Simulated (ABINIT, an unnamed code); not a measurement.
**MgTe (F-43m): changed settings of a GW run in ABINIT**

Aim: change inputs of a GW run on MgTe (F-43m) and see what moves.

Program: ABINIT 10.8.3. Level of theory: LDA and many-body steps on it, plane waves. Results are calculated unless marked as measured.

Report form: the programs' logs are mostly left out.

## (1) Set-up

It takes space group F-43m (No. 216, cubic). Conventional cell: a = 6.464 Å, b = 6.464 Å, c = 6.464 Å, α = 90.00°, β = 90.00°, γ = 90.00°. Mg has 4 Te at 2.80 Å nearest. Nearest to Te lie 4 Mg at 2.80 Å. Farther neighbours and most contacts between anions are not listed.

The cell and positions are those that the Materials Project relaxed with its own functionals (PBE, PBE+U or r2SCAN), kept fixed. Spin-orbit coupling is left out unless a step names it.

## (2) Screening, 4×4×4 mesh, 57 bands, screening to 114.3 eV

This step: ABINIT 10.8.3; RPA screening on LDA, plane waves, norm-conserving pseudopotentials.

The RPA dielectric matrix is built and inverted for each q.

The input, run.abi:

```
acell 3*1.0 Angstrom
rprim 
  -0.000000000000 3.231998823900 3.231998823900
  3.231998823900 -0.000000000000 3.231998823900
  3.231998823900 3.231998823900 -0.000000000000
ntypat 2
znucl 12 52
natom 2
typat 1 2
xred 
  0.000000000000 0.000000000000 0.000000000000
  0.750000000000 0.750000000000 0.750000000000
pp_dirpath "pseudos"
pseudos "Mg.upf, Te.upf"
ecut 38
ngkpt 4 4 4
nshiftk 1
shiftk 0 0 0
kptopt 1
chksymbreak 0
istwfk *1
occopt 1
irdwfk 1
optdriver 3
nband 57
ecuteps 4.2
inclvkb 2
awtr 1
symchi 1
indata_prefix "in"
outdata_prefix "out"
tmpdata_prefix "tmp"
```

Command:

```
OMP_NUM_THREADS=1 mpirun -n 4 abinit run.abi > log
```

Wall time 14 s (4 MPI ranks of Intel Xeon Platinum 8559C (Emerald Rapids), shared host); peak memory 0.84 GiB; 53 s of CPU time.

Numbers from this step:

| Quantity | Value |
| --- | --- |
| ε∞ with local fields, on this mesh, along the program's q direction | 6.702 |
| the same without local fields | 7.843 |
| plasma frequency | 23.04 eV |
| plane waves in the screening matrix | 169 |

Local fields lower ε∞ by 15 %.

## (3) Base

The self-energy is evaluated for the states that the input lists, and the levels follow from it, in one-shot runs by the linearised quasiparticle equation.

This step: G0W0 on LDA, plane waves, norm-conserving pseudopotentials.

run.abi, as its differences from that of step 2:

```diff
@@ -23,8 +23,15 @@
 irdwfk 1
-optdriver 3
+optdriver 4
 nband 57
+gwcalctyp 0
+ecutsigx 38
+symsigma 1
+nkptgw 1
+kptgw 
+  0.0000000000 0.0000000000 0.0000000000
+bdgw 
+  11 17
 ecuteps 4.2
-inclvkb 2
-awtr 1
-symchi 1
+irdscr 1
+ppmodel 1
 indata_prefix "in"
```

It took 3.7 s on 4 MPI ranks; peak memory 0.66 GiB; 14 s of CPU time.

This step gave:

```yaml
g0w0_gap_on_the_points_computed: 3.742 eV
starting_gap_on_the_mesh: 2.177 eV
k_of_the_valence_top: 0, 0, 0
k_of_the_conduction_bottom: 0, 0, 0
z_at_the_valence_top: 0.786
z_at_the_conduction_bottom: 0.808
least_direct_g0w0_gap_on_the_computed_points: 3.742 eV
```

The gap on the mesh goes from 2.18 eV to 3.74 eV, a correction of +1.56 eV.

## (4) Exchange cutoff

run.abi, as its differences from that of step 3:

```diff
@@ -26,3 +26,3 @@
 gwcalctyp 0
-ecutsigx 38
+ecutsigx 76
 symsigma 1
```

Elapsed: 4.5 s, on 4 MPI ranks; peak memory 1.3 GiB; 17 s of CPU time.

Numbers from this step:

```
G0W0 gap on the points computed              : 3.741 eV
starting gap on the mesh                     : 2.177 eV
k of the valence top                         : 0, 0, 0
k of the conduction bottom                   : 0, 0, 0
Z at the valence top                         : 0.786
Z at the conduction bottom                   : 0.808
least direct G0W0 gap on the computed points : 3.741 eV
```

## (5) Point off the mesh

run.abi, as its differences from that of step 4:

```diff
@@ -26,3 +26,3 @@
 gwcalctyp 0
-ecutsigx 76
+ecutsigx 38
 symsigma 1
@@ -30,5 +30,5 @@
 kptgw 
-  0.0000000000 0.0000000000 0.0000000000
+  0.137 0.291 0
 bdgw 
-  11 17
+  13 14
 ecuteps 4.2
```

Wall time 1.7 s (4 MPI ranks); peak memory 0.06 GiB.

The run stopped with an error after 1.7 s.

The program's words: k-point [ 1.3700E-01,  2.9100E-01,  0.0000E+00]  not in the list of k points treated in the preparatory SCF run. Change kptgw, or shiftk of previous run.

The fault put into this input: point off the mesh.

## (6) The runs together

Times are wall times on 4 MPI ranks of Intel Xeon Platinum 8559C (Emerald Rapids), shared host, good to a factor of about two. A run's time includes the screening step that it read.

| run | mesh | bands | screening cutoff (eV) | DFT gap (eV) | gap on the mesh (eV) | direct (eV) | ε∞ used | time |
| --- | --- | --- | --- | --- | --- | --- | --- | --- |
| base | 4×4×4 | 57 | 114.3 | 2.177 | 3.742 | 3.742 | 6.70 | 17 s |
| exchange cutoff | 4×4×4 | 57 | 114.3 | 2.177 | 3.741 | 3.741 | 6.70 | 18 s |

## (7) Summary of results

| Item | Value |
| --- | --- |
| base | 3.742 eV |
| exchange cutoff | 3.741 eV |
| known limits | not at the basis limit; exchange with frozen shells missing; no spin-orbit coupling |

**Reading.** Exchange cutoff: −0.001 eV against base (keys changed: ecutsigx). Bands and cutoff are finite, so the gap is not at the basis limit. The miss can reach some tenths of an eV and take either sign; the mesh is an error of its own. In the G0W0 runs levels were corrected at 1 k point alone, so a gap called «on the mesh» is the least over those, and an edge elsewhere would be missed. The norm-conserving file of at least one element keeps a d shell over frozen s and p shells of the same row. Exchange with those shells is missing from the self-energy, an error of 0.3 to 0.9 eV in cases checked, whose sign depends on which edge lies on those atoms. The many-body steps are scalar-relativistic: spin-orbit coupling is not in them.

[Paths, hosts, dates, memory and timing lines, banners, echoed tables and standing remarks are left out of the program output.]

[Logs are printed without paths, hosts, clocks, repeated set-up lines and the standing remarks that a program may print on its own settings, such as how far it seeks lower states.]

[Runs of the session that timed out or met a known fault of the program may be left out.]

[Hosts, paths, dates, database ids (printed as entryN), source tags and the programs' standing remarks are cut or masked in the printed files.]

[G0W0 gaps are taken among the corrected bands and points alone; a level outside them can change the order at an edge.]

[Where the unnamed code stands beside ABINIT at settings called matched, ABINIT's density can come from a denser mesh and the files from another edition; pairs whose starting gaps differed by over 0.03 eV were left out, so agreement reads better than it is.]
